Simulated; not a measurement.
# CuI (Marshite, F-43m): phonons against volume

Aim: how the vibrations of CuI (Marshite) shift with volume, and the expansion that follows.

Main program and level: unnamed code; DFT PBE, scalar-relativistic, plane waves, PAW.

The experiments to compare with:

“Determination of acoustic phonon anharmonicities via second-order Raman scattering in CuI” (2023, arxiv:2305.18931) reports for CuI, zinc blende (gamma), by X-ray diffraction (solution-grown single crystal, (111) facets): lattice constant a (cubic lattice constant) 6.053 ± 0.003 Å [measurement temperature not stated, presumably room temperature].

The database entry behind the starting cell differs from later determinations by our own check (about 0.15 % long (mineral sample)), so it need not match the best structure at ambient conditions.

## 1. Set-up

The structure is cubic, space group F-43m (No. 216). Conventional cell: a = 6.063 Å, b = 6.063 Å, c = 6.063 Å, α = 90.00°, β = 90.00°, γ = 90.00°. Nearest to Cu lie 4 I at 2.63 Å. Nearest to I lie 4 Cu at 2.63 Å. Farther neighbours and most contacts between anions are not listed.

## 2. Probe on a coarse mesh

A cheap single point shows whether the cell is a metal or an insulator and how far it is from rest; that sets the k-mesh and the occupations of what follows.

input.yaml

```yaml
crystal:
  lattice:
    - [0.0, 3.0315, 3.0315]
    - [3.0315, 0.0, 3.0315]
    - [3.0315, 3.0315, 0.0]
  atoms:
    - { symbol: Cu, position: [0.25, 0.25, 0.25], spin: 1.0 }
    - { symbol: I, position: [0.0, 0.0, 0.0] }
kpoints:
  mp_grid: { grid: [6, 6, 6] }
hamiltonian:
  xc: pbe
scf:
  occupations: { method: gaussian, width: 0.1 }
  lower_state_search: "off"
output:
  forces: true
  stress: true
  eigenvalues: true
  populations: true
magnetization:
  spin_polarized: true
```

Command:

```bash
$ dft run input.yaml --threads 4 --pin off --max-ram 8192MiB --backend cpu --events-out ev --progress --plain --runs-dir out
```

Numbers of over 12 decimals in the logs are rounded to 6 here.

The log of the run:

```text
Engine: dft, aarch64-unknown-linux-gnu
Pseudopotentials: kind: paw
Pseudopotential: Cu, paw, valence charge 19, recommended cutoff 420 eV (normal), Cu.paw
Pseudopotential: I, paw, valence charge 17, recommended cutoff 420 eV (normal), I.paw
Functional definition: PBE
  parameter kappa = 0.804
  parameter beta = 0.066725
  exchange = pbe_x(kappa = kappa, mu = beta*pi^2/3)
  correlation = pbe_c(beta = beta)
Crystal: 2 atoms, lattice volume = 55.719 Å³
Basis set: ecut = 420 eV, 1067 PW (Γ), exchange–correlation on 60×60×60 points (8 copies of the dense FFT grid, shifted against one another)
Bands: 23, of which v1, the nominal top of the filled ones, is band 18 counted from 1 (17 counted from 0)
Symmetry: 24 space group operations
Space group: F-43m (ITA 216), of the structure as read, at distance tolerance 3.8e-5 Å
Magnetic group: BNS 216.74 (UNI 1576), of the structure as read, at distance tolerance 3.8e-5 Å
k-points: 16 of 216 (time reversal used)
Non-local potential: Cu, projectors of the file, l = 0: 3, l = 1: 2, l = 2: 3, l = 3: 1
Non-local potential: I, projectors of the file, l = 0: 2, l = 1: 2, l = 2: 2, l = 3: 2
PAW form: soft (Blöchl's): semilocal exchange-correlation on the pseudo side does not see the compensation charge
PAW one-centre angular grid: Cu, 590 points (default); XC on 64 Gauss nodes
PAW one-centre angular grid: I, 590 points (default); XC on 64 Gauss nodes
Initial density: superposition of atomic densities (chi_scale 0.1, normalization cell, long waves kept (reshape's long-wave potential 0.00 eV rms))
Starting moments: Σ|m| = 1 μB on 1 of 2 sites
Initial wavefunctions: pseudopotential atomic-orbital guess
Functional: x = pbe(κ = 0.804, μ = 0.219515), c = pbe(β = 0.066725)
SCF iter   1: F=—  HF=-14139.120316 eV  |F-HF|=—  |Δ(HF+E_count)|=         —  Δρ=9.81e-2 (↑3.11e-2 ↓9.81e-2)  dr2=3.44e0  dr2_m=1.96e0  M=0.000 μB ∫|m|=0.109 μB  β_m=0.30  ethr=3.10e-3  ⟨swp⟩=5.9  Hψ=3342  notcnv=0
preconditioner: auto → none  [insulator: Δε(μ)=1.345 eV  Ē_g=10.795 eV  σ=0.100 eV  W_gap=1.00  n_scr=14 (ndim 8)  ℏωp=21.1 eV  f_vac=0.154  D(μ)=0.00/eV (n_scr^D=0)  ε∞_Penn≈4.8]
SCF iter   2: F=—  HF=-14138.358125 eV  |F-HF|=—  |Δ(HF+E_count)|=   7.62e-1  Δρ=6.05e-2 (↑6.05e-2 ↓2.65e-2)  dr2=4.48e-1  dr2_m=9.19e-1  M=0.000 μB ∫|m|=0.135 μB  β_m=0.30  ethr=3.10e-3  ⟨swp⟩=3.4  Hψ=1884  notcnv=0  defer=32
SCF iter   3: F=—  HF=-14138.296814 eV  |F-HF|=—  |Δ(HF+E_count)|=   6.13e-2  Δρ=3.59e-2 (↑2.83e-2 ↓3.59e-2)  dr2=9.59e-2  dr2_m=5.15e-1  M=0.000 μB ∫|m|=0.086 μB  β_m=0.30  ethr=1.25e-3  ⟨swp⟩=2.1  Hψ=1356  notcnv=0  defer=30
SCF iter   4: F=—  HF=-14138.318928 eV  |F-HF|=—  |Δ(HF+E_count)|=   2.21e-2  Δρ=2.60e-2 (↑2.60e-2 ↓2.00e-2)  dr2=1.59e-2  dr2_m=2.68e-1  M=0.000 μB ∫|m|=0.071 μB  β_m=0.30  ethr=2.66e-4  ⟨swp⟩=2.3  Hψ=1164  notcnv=0  defer=30
SCF iter   5: F=—  HF=-14138.346105 eV  |F-HF|=—  |Δ(HF+E_count)|=   2.72e-2  Δρ=1.72e-2 (↑1.65e-2 ↓1.72e-2)  dr2=3.13e-4  dr2_m=1.45e-1  M=0.000 μB ∫|m|=0.054 μB  β_m=0.30  ethr=4.43e-5  ⟨swp⟩=2.0  Hψ=1494  notcnv=0  defer=30
SCF iter   6: F=—  HF=-14138.354723 eV  |F-HF|=—  |Δ(HF+E_count)|=   8.62e-3  Δρ=1.36e-2 (↑1.36e-2 ↓1.10e-2)  dr2=2.64e-3  dr2_m=7.75e-2  M=0.000 μB ∫|m|=0.042 μB  β_m=0.30  ethr=8.70e-7  ⟨swp⟩=2.7  Hψ=1369  notcnv=0  defer=30
SCF iter   7: F=—  HF=-14138.358616 eV  |F-HF|=—  |Δ(HF+E_count)|=   3.89e-3  Δρ=9.30e-3 (↑9.30e-3 ↓8.84e-3)  dr2=7.67e-5  dr2_m=4.20e-2  M=0.000 μB ∫|m|=0.032 μB  β_m=0.30  ethr=8.70e-7  ⟨swp⟩=2.4  Hψ=1181  notcnv=0  defer=30
Mixer restart at iter 7: flushing history
spin-set hold released at iteration 7 (site moments contracting): the magnetisation degrees of freedom join the quasi-Newton model from the next iteration; the mixer history was flushed
SCF iter   8: F=—  HF=-14138.360859 eV  |F-HF|=—  |Δ(HF+E_count)|=   2.24e-3  Δρ=6.73e-3 (↑6.73e-3 ↓6.65e-3)  dr2=6.07e-6  dr2_m=2.28e-2  M=0.000 μB ∫|m|=0.024 μB  β_m=0.65  ethr=2.13e-7  ⟨swp⟩=2.0  Hψ=1082  notcnv=0  defer=30
SCF iter   9: F=—  HF=-14138.364009 eV  |F-HF|=—  |Δ(HF+E_count)|=   3.15e-3  Δρ=1.21e-3 (↑1.21e-3 ↓1.06e-3)  dr2=1.84e-3  dr2_m=6.81e-6  M=0.000 μB ∫|m|=0.003 μB  β_m=0.44  ethr=1.69e-8  ⟨swp⟩=3.3  Hψ=1702  notcnv=0  defer=30
SCF iter  10: F=—  HF=-14138.363567 eV  |F-HF|=—  |Δ(HF+E_count)|=   4.42e-4  Δρ=1.76e-4 (↑1.29e-4 ↓1.76e-4)  dr2=1.70e-5  dr2_m=6.04e-6  M=0.000 μB ∫|m|=0.003 μB  β_m=0.60  ethr=1.69e-8  ⟨swp⟩=3.7  Hψ=1684  notcnv=0  defer=30
SCF iter  11: F=—  HF=-14138.363591 eV  |F-HF|=—  |Δ(HF+E_count)|=   2.40e-5  Δρ=7.86e-5 (↑4.99e-5 ↓7.86e-5)  dr2=1.13e-6  dr2_m=1.79e-6  M=0.000 μB ∫|m|=0.002 μB  β_m=0.80  ethr=1.69e-8  ⟨swp⟩=2.0  Hψ=1096  notcnv=0  defer=30
iter 12 did not close the SCF: its close was put off for a magnetic moment that had not settled (scf_convergence_deferred on its scf_iter line)
SCF iter  12: F=-14138.363596 eV  HF=-14138.363596 eV  |F-HF|=2.31e-8  |Δ(HF+E_count)|=   5.13e-6  Δρ=1.08e-5 (↑1.08e-5 ↓7.45e-6)  dr2=2.98e-8  dr2_m=3.47e-8  M=0.000 μB ∫|m|=0.000 μB  β_m=0.89  ethr=2.78e-10  ⟨swp⟩=10.2  Hψ=4312  notcnv=0
iter 13 did not close the SCF: its close was put off for a magnetic moment that had not settled (scf_convergence_deferred on its scf_iter line)
SCF iter  13: F=-14138.363596 eV  HF=-14138.363596 eV  |F-HF|=2.88e-9  |Δ(HF+E_count)|=   7.60e-8  Δρ=2.37e-6 (↑2.37e-6 ↓2.19e-6)  dr2=5.39e-9  dr2_m=1.98e-9  M=0.000 μB ∫|m|=0.000 μB  β_m=0.84  ethr=8.27e-11  ⟨swp⟩=2.1  Hψ=2621  notcnv=0
iter 14 did not close the SCF: its close was put off for a magnetic moment that had not settled (scf_convergence_deferred on its scf_iter line)
SCF iter  14: F=-14138.363596 eV  HF=-14138.363596 eV  |F-HF|=6.62e-10  |Δ(HF+E_count)|=   1.63e-9  Δρ=1.12e-6 (↑3.94e-7 ↓1.12e-6)  dr2=7.86e-10  dr2_m=1.61e-10  M=0.000 μB ∫|m|=0.000 μB  β_m=0.76  ethr=1.50e-11  ⟨swp⟩=1.6  Hψ=2122  notcnv=0
SCF iter  15: F=-14138.363596 eV  HF=-14138.363596 eV  |F-HF|=1.46e-11  |Δ(HF+E_count)|=  2.91e-11  Δρ=1.07e-7 (↑1.02e-7 ↓1.07e-7)  dr2=5.40e-13  dr2_m=5.44e-12  M=0.000 μB ∫|m|=0.000 μB  ethr=2.18e-12  ⟨swp⟩=1.0  Hψ=2131  notcnv=0
WARN: the starting moments were not kept: the SCF closed with an absolute magnetisation of 2.8e-6 μB, where they sum to 1 μB in size (1 site). That is at most 0.1 of that sum. Measured as dr2_m measures the in/out step, that magnetisation stands 1.5e-12 eV from none, at or under the dr2_threshold of 1.0e-7 eV: it is no larger than a step whose dr2_m would equal this threshold. The system may hold no moment; this SCF  [...]
SCF 1 converged in 15 iterations: F = -14138.363596 eV  dr2 = 5.40e-13
  greatest PAW one-centre occupation: 1.000 electrons in one spin orbital (limit 2), on the Cu atom at site 0 (counted from 0), in its partial waves of l = 0
SCF converged after 15 iterations
Magnetization: 0.0000 μB (18.0000 up, 18.0000 down)
Absolute magnetization: 0.0000 μB (∫|ρ↑−ρ↓|, with the PAW one-centre terms)
Spin contamination: 0.0000 ħ² per cell (⟨S²⟩ above its minimum at these occupations)
Per-site moments (μB) at R_I (Å): [(9.604434020139512e-8, 1.082959), (3.325770199206934e-7, 1.082959)]
Free energy (F): -14138.363596 eV
Harris-Foulkes:  -14138.363596 eV  (|F-HF|=1.46e-11)
Internal energy: -14138.363596 eV  (E = F + TS)
E sigma→0 (E₀):  -14138.363596 eV
Fermi energy:    8.722632 eV
--- Per-component energies (eV) ---
  E_band       = -867.418556
  E_kinetic    = 489.442056
  E_local      = -7622.645830  (includes V_loc(G=0)·N_el)
  E_nonlocal   = 313.655456
  E_hartree    = 3542.936619
  E_xc         = -215.247112
  E_vxc        = -241.058065  (∫ρ·V_xc dr)
  E_paw        = -6492.373632  (= ΣΔE_a)
  E_vpaw       = -892.685667  (= ΣTr[D̂ρ^β])
  E_aug_tail   = 0.000298  (compensation charges beyond the density's cutoff)
  E_ewald      = -4154.131452
  E_smearing   = -0.000000  (= −TS)
  E_closure    = -0.000000  (closes the sum)
  Σ components = -14138.363596   (vs F -14138.363596, Δ=0.00e0)
--- Forces (eV/Å), atoms counted from 1 ---
  atom   1  Cu    -0.00000000    -0.00000000    -0.00000000
  atom   2  I      0.00000000    -0.00000000     0.00000000
  max |Σ_I F_I| component: 1.56e-17 eV/Å
--- Stress (GPa, compression-positive) ---
        0.333323       0.000000      -0.000000
       -0.000000       0.333323       0.000000
       -0.000000       0.000000       0.333323
  P = ⅓ Tr σ = 0.3333 GPa (3.333 kbar)
--- Band table (eV; the first three rows and the last of 32) ---
  k-point 0 ↑: bands = [... 14 lower, 6.3085, 8.1574, 8.1574, 8.1574, 9.2782, 13.0325, 13.0325, 13.0325, ... 1 higher]
  k-point 1 ↑: bands = [... 14 lower, 6.2996, 7.2909, 7.9641, 7.9641, 10.2071, 13.0299, 13.3802, 13.3802, ... 1 higher]
  k-point 2 ↑: bands = [... 14 lower, 6.3106, 6.6040, 7.6175, 7.6175, 10.3875, 13.6406, 13.6406, 14.5709, ... 1 higher]
  k-point 15 ↓: bands = [... 14 lower, 6.2660, 6.3912, 6.5815, 6.8617, 12.0144, 12.0595, 15.2502, 15.3167, ... 1 higher]
--- Löwdin populations: 2 sites ---
  site symbol       q [e]    m [muB]
     0     Cu     18.5487    -0.0000
     1      I     17.2729     0.0000
  spilling = 0.004957 (of n_electrons = 36.000000)
```

Run time: 3.1 s. Hardware: 4 threads of Arm Neoverse V1, shared host; peak memory 0.36 GiB; 9.3 s of CPU time.

Reading the cycles: dr2 is the Hartree energy of the density residual (eV), the measure of convergence; HF is the Harris–Foulkes estimate of the energy, which meets the free energy F at convergence.

This step gave:

* pressure: 0.3333 GPa
* gap on the k-mesh: 1.121 eV
* volume per atom: 27.86 Å³
* gap by spin: 1.121, 1.121 eV

The start is under 0.33 GPa at this level and looks like an insulator or semiconductor on this mesh.

## 3. Finding the static equilibrium

The vibrations must be taken about the equilibrium of this functional, not about the starting cell, so the structure is relaxed.

input.yaml

```yaml
crystal:
  lattice:
    - [0.0, 3.0315, 3.0315]
    - [3.0315, 0.0, 3.0315]
    - [3.0315, 3.0315, 0.0]
  atoms:
    - { symbol: Cu, position: [0.25, 0.25, 0.25] }
    - { symbol: I, position: [0.0, 0.0, 0.0] }
kpoints:
  mp_grid: { grid: [8, 8, 8] }
hamiltonian:
  xc: pbe
scf:
  occupations: { method: gaussian, width: 0.02 }
output:
  forces: true
  stress: true
  eigenvalues: true
relax:
  adjacent_minimum: "off"
  f_tol: 0.005
  max_steps: 80
  cell: { stress_tol: 0.05 }
```

The log of the run:

```text
[...]
Crystal: 2 atoms, lattice volume = 55.719 Å³
Basis set: ecut = 420 eV, 1067 PW (Γ), exchange–correlation on 60×60×60 points (8 copies of the dense FFT grid, shifted against one another)
Bands: 22, of which v1, the nominal top of the filled ones, is band 18 counted from 1 (17 counted from 0)
Symmetry: 24 space group operations
[...]
k-points: 29 of 512 (time reversal used)
[...]
SCF iter   1: F=—  HF=-14138.365938 eV  |F-HF|=—  |Δ(HF+E_count)|=         —  Δρ=1.23e-3  dr2=6.91e-4  ethr=1.77e-3  ⟨swp⟩=6.5  Hψ=3183  notcnv=0
[...]
SCF iter   6: F=-14138.365868 eV  HF=-14138.365868 eV  |F-HF|=7.54e-9  |Δ(HF+E_count)|=   6.85e-7  Δρ=5.92e-6  dr2=1.22e-8  ethr=2.78e-10  ⟨swp⟩=7.0  Hψ=3084  notcnv=0
SCF 1 converged in 6 iterations: F = -14138.365868 eV  dr2 = 1.22e-8
[...]
relax step   1: F+E_penalty+E_count = -14138.36586843 eV  Δ(F+E_penalty+E_count) = +0.000e0 eV  max|allowed force component| = 5.551e-17 eV/Å  Δτ_max = 0.0000 Å  P = +0.315 GPa  Ω = 55.719 Å³  (6 SCF iters, dr2 threshold 1.00e-7 eV, accepted)
Crystal: 2 atoms, lattice volume = 56.134 Å³
[...]
iter 1 solved again at ethr=1.74e-7 eV; its pass at ethr=3.10e-3 eV (dr2=6.25e-5 eV) is discarded
[...]
SCF iter   5: F=-14138.366184 eV  HF=-14138.366184 eV  |F-HF|=9.40e-9  |Δ(HF+E_count)|=   3.41e-8  Δρ=5.11e-6  dr2=9.36e-9  ethr=5.56e-10  ⟨swp⟩=4.8  Hψ=2950  notcnv=0
SCF 2 converged in 5 iterations: F = -14138.366184 eV  dr2 = 9.36e-9
relax step   2: F+E_penalty+E_count = -14138.36618364 eV  Δ(F+E_penalty+E_count) = -3.152e-4 eV  max|allowed force component| = 1.850e-17 eV/Å  Δτ_max = 0.0000 Å  P = +0.021 GPa  Ω = 56.134 Å³  energy of the carried Pulay correction = -1.160e-4 eV  (5 SCF iters, dr2 threshold 2.00e-7 eV, accepted)
[...]
SCF iter   8: F=-14138.366303 eV  HF=-14138.366303 eV  |F-HF|=1.82e-11  |Δ(HF+E_count)|=   3.19e-9  Δρ=5.44e-8  dr2=1.08e-12  ethr=1.00e-12  ⟨swp⟩=7.6  Hψ=3339  notcnv=0
SCF 3 converged in 8 iterations: F = -14138.366303 eV  dr2 = 1.08e-12
relax step   3: F+E_penalty+E_count = -14138.36630336 eV  Δ(F+E_penalty+E_count) = -1.197e-4 eV  max|allowed force component| = 2.631e-17 eV/Å  Δτ_max = 0.0000 Å  P = +0.019 GPa  Ω = 56.134 Å³  stress off target by 1.89e-2 GPa  SCF on the basis re-selected at this cell (its energy is not comparable with the rows above)  (8 SCF iters)
basis re-selected at this cell: Δ(F+E_penalty+E_count) = -1.197e-4 eV, ΔP = -0.002 GPa vs the last step (what re-selecting the basis moved, of the pressure what is left beyond the Pulay correction that the steps carried, after the strain that the cell walked since its last selection, with what the two solves' SCF thresholds leave and, on support functions, any second-order correction that the steps lacked; it is no m [...]
SCF converged after 8 iterations
Free energy (F): -14138.366303 eV
[...]
Internal energy: -14138.366303 eV  (E = F + TS)
E sigma→0 (E₀):  -14138.366303 eV
Fermi energy:    8.600103 eV
[...]
--- Stress (GPa, compression-positive) ---
        0.018927      -0.000000      -0.000000
       -0.000000       0.018927       0.000000
       -0.000000       0.000000       0.018927
  P = ⅓ Tr σ = 0.0189 GPa (0.189 kbar)
--- Band table (eV; the first three rows and the last of 29) ---
  k-point 0: bands = [... 14 lower, 6.2303, 8.0488, 8.0488, 8.0488, 9.1510, 12.9325, 12.9325, 12.9325]
  k-point 1: bands = [... 14 lower, 6.2242, 7.4381, 7.9353, 7.9353, 9.8418, 12.8339, 13.1483, 13.1483]
  k-point 2: bands = [... 14 lower, 6.2215, 6.7981, 7.6847, 7.6847, 10.2903, 13.4834, 13.4834, 13.5032]
  k-point 28: bands = [... 14 lower, 6.1841, 6.3122, 6.4776, 6.8155, 12.5065, 12.7031, 14.0527, 14.4376]
--- Relaxed structure (2 steps of the walk, 2 accepted, 1 SCFs on fresh bases) ---
  F+E_penalty+E_count = -14138.36630336 eV   max|allowed force component| = 2.631e-17 eV/Å   (the final SCF, on the basis selected at the relaxed cell)
  cell:  # Å, volume = 56.1337 Å³
    - [0, 3.039003, 3.039003]
    - [3.039003, 0, 3.039003]
    - [3.039003, 3.039003, 0]
  atoms:
    - { symbol: Cu, position: [0.25, 0.25, 0.25] }
    - { symbol: I, position: [0, 0, 0] }
```

It took 4.3 s on 4 threads; peak memory 0.39 GiB.

Step by step:

```
step  energy less that of the first step (eV)  largest force component (eV/Å)  pressure (GPa)  volume (Å³)
   1                                   0.0000                          0.0000            0.31        55.72
   2                                  -0.0003                          0.0000            0.02        56.13
  3*                                  -0.0004                          0.0000            0.02        56.13
```

Relaxation steps marked * repeat the geometry before them on a plane-wave basis chosen anew for their cell, so energy and pressure can jump there.

Forces are held to the 24 operations that the run works with; a distortion that breaks them can't arise in this run.

```
conventional cell, symmetrised  before  after  change
                         a (Å)   6.063  6.078  +0.2 %
                         b (Å)   6.063  6.078  +0.2 %
                         c (Å)   6.063  6.078  +0.2 %
              volume (Å³/atom)   27.86  28.07  +0.7 %
```

Final coordinates:

```
Cu I
1.0
     0.00000    3.03900    3.03900
     3.03900    0.00000    3.03900
     3.03900    3.03900    0.00000
Cu I
1 1
Cartesian
  1.5195 1.5195 1.5195
  0.0000 0.0000 0.0000
```

This step gave:

```yaml
pressure: 0.01893 GPa
gap_on_the_k_mesh: 1.102 eV
volume_per_atom: 28.07 Å³
```

The relaxation ends with a pressure of 0.02 GPa.

## 4. Tight relaxation

The relaxation is repeated with tighter thresholds on force and stress, since phonons are sensitive to what is left; a change of mesh or smearing in the input moves the cell too.

input.yaml, the sections that differ from step 3:

```yaml
crystal:
  lattice:
    - [0.0, 3.0390033994, 3.0390033994]
    - [3.0390033994, 0.0, 3.0390033994]
    - [3.0390033994, 3.0390033994, 0.0]
  atoms:
    - { symbol: Cu, position: [0.25, 0.25, 0.25] }
    - { symbol: I, position: [0.0, 0.0, 0.0] }
scf:
  occupations: { method: fixed }
relax:
  adjacent_minimum: "off"
  f_tol: 0.001
  max_steps: 60
  cell: { stress_tol: 0.01 }
# kpoints, hamiltonian, output: as in step 3
```

The log of the run:

```text
[...]
Crystal: 2 atoms, lattice volume = 56.134 Å³
Basis set: ecut = 420 eV, 1067 PW (Γ), exchange–correlation on 60×60×60 points (8 copies of the dense FFT grid, shifted against one another)
Bands: 22, of which v1, the nominal top of the filled ones, is band 18 counted from 1 (17 counted from 0)
Symmetry: 24 space group operations
[...]
k-points: 29 of 512 (time reversal used)
[...]
k-point 28: bands = [... 14 lower, 6.1795, 6.3074, 6.4726, 6.8102, 12.4982, 12.6965, 14.0456, 14.4312]
--- Relaxed structure (2 steps of the walk, 2 accepted, 1 SCFs on fresh bases) ---
[...]
cell:  # Å, volume = 56.1594 Å³
    - [0, 3.039468, 3.039468]
    - [3.039468, 0, 3.039468]
    - [3.039468, 3.039468, 0]
  atoms:
    - { symbol: Cu, position: [0.25, 0.25, 0.25] }
    - { symbol: I, position: [0, 0, 0] }
[key lines of the parts left out:]
SCF converged after 7 iterations
Free energy (F): -14138.366306 eV
Fermi energy:    8.042228 eV
P = ⅓ Tr σ = 0.0010 GPa (0.010 kbar)
```

Wall time 4.8 s (4 threads); peak memory 0.39 GiB.

Little changed from the start: no atom moved by 0.005 Å and no cell edge by 0.1 %.

This step gave:

```
pressure          : 0.001010 GPa
gap on the k-mesh : 1.101 eV
volume per atom   : 28.08 Å³
```

The residual pressure is 0.0010 GPa, small enough for phonons.

[end of part 1 of 4]

[Logs are printed without paths, hosts, clocks, repeated set-up lines and the standing remarks that a program may print on its own settings, such as how far it seeks lower states.]

[Hosts, paths, dates, database ids (printed as entryN), source tags and the programs' standing remarks are cut or masked in the printed files.]

[A step with changed settings may run another functional than the one named; its input shows which.]


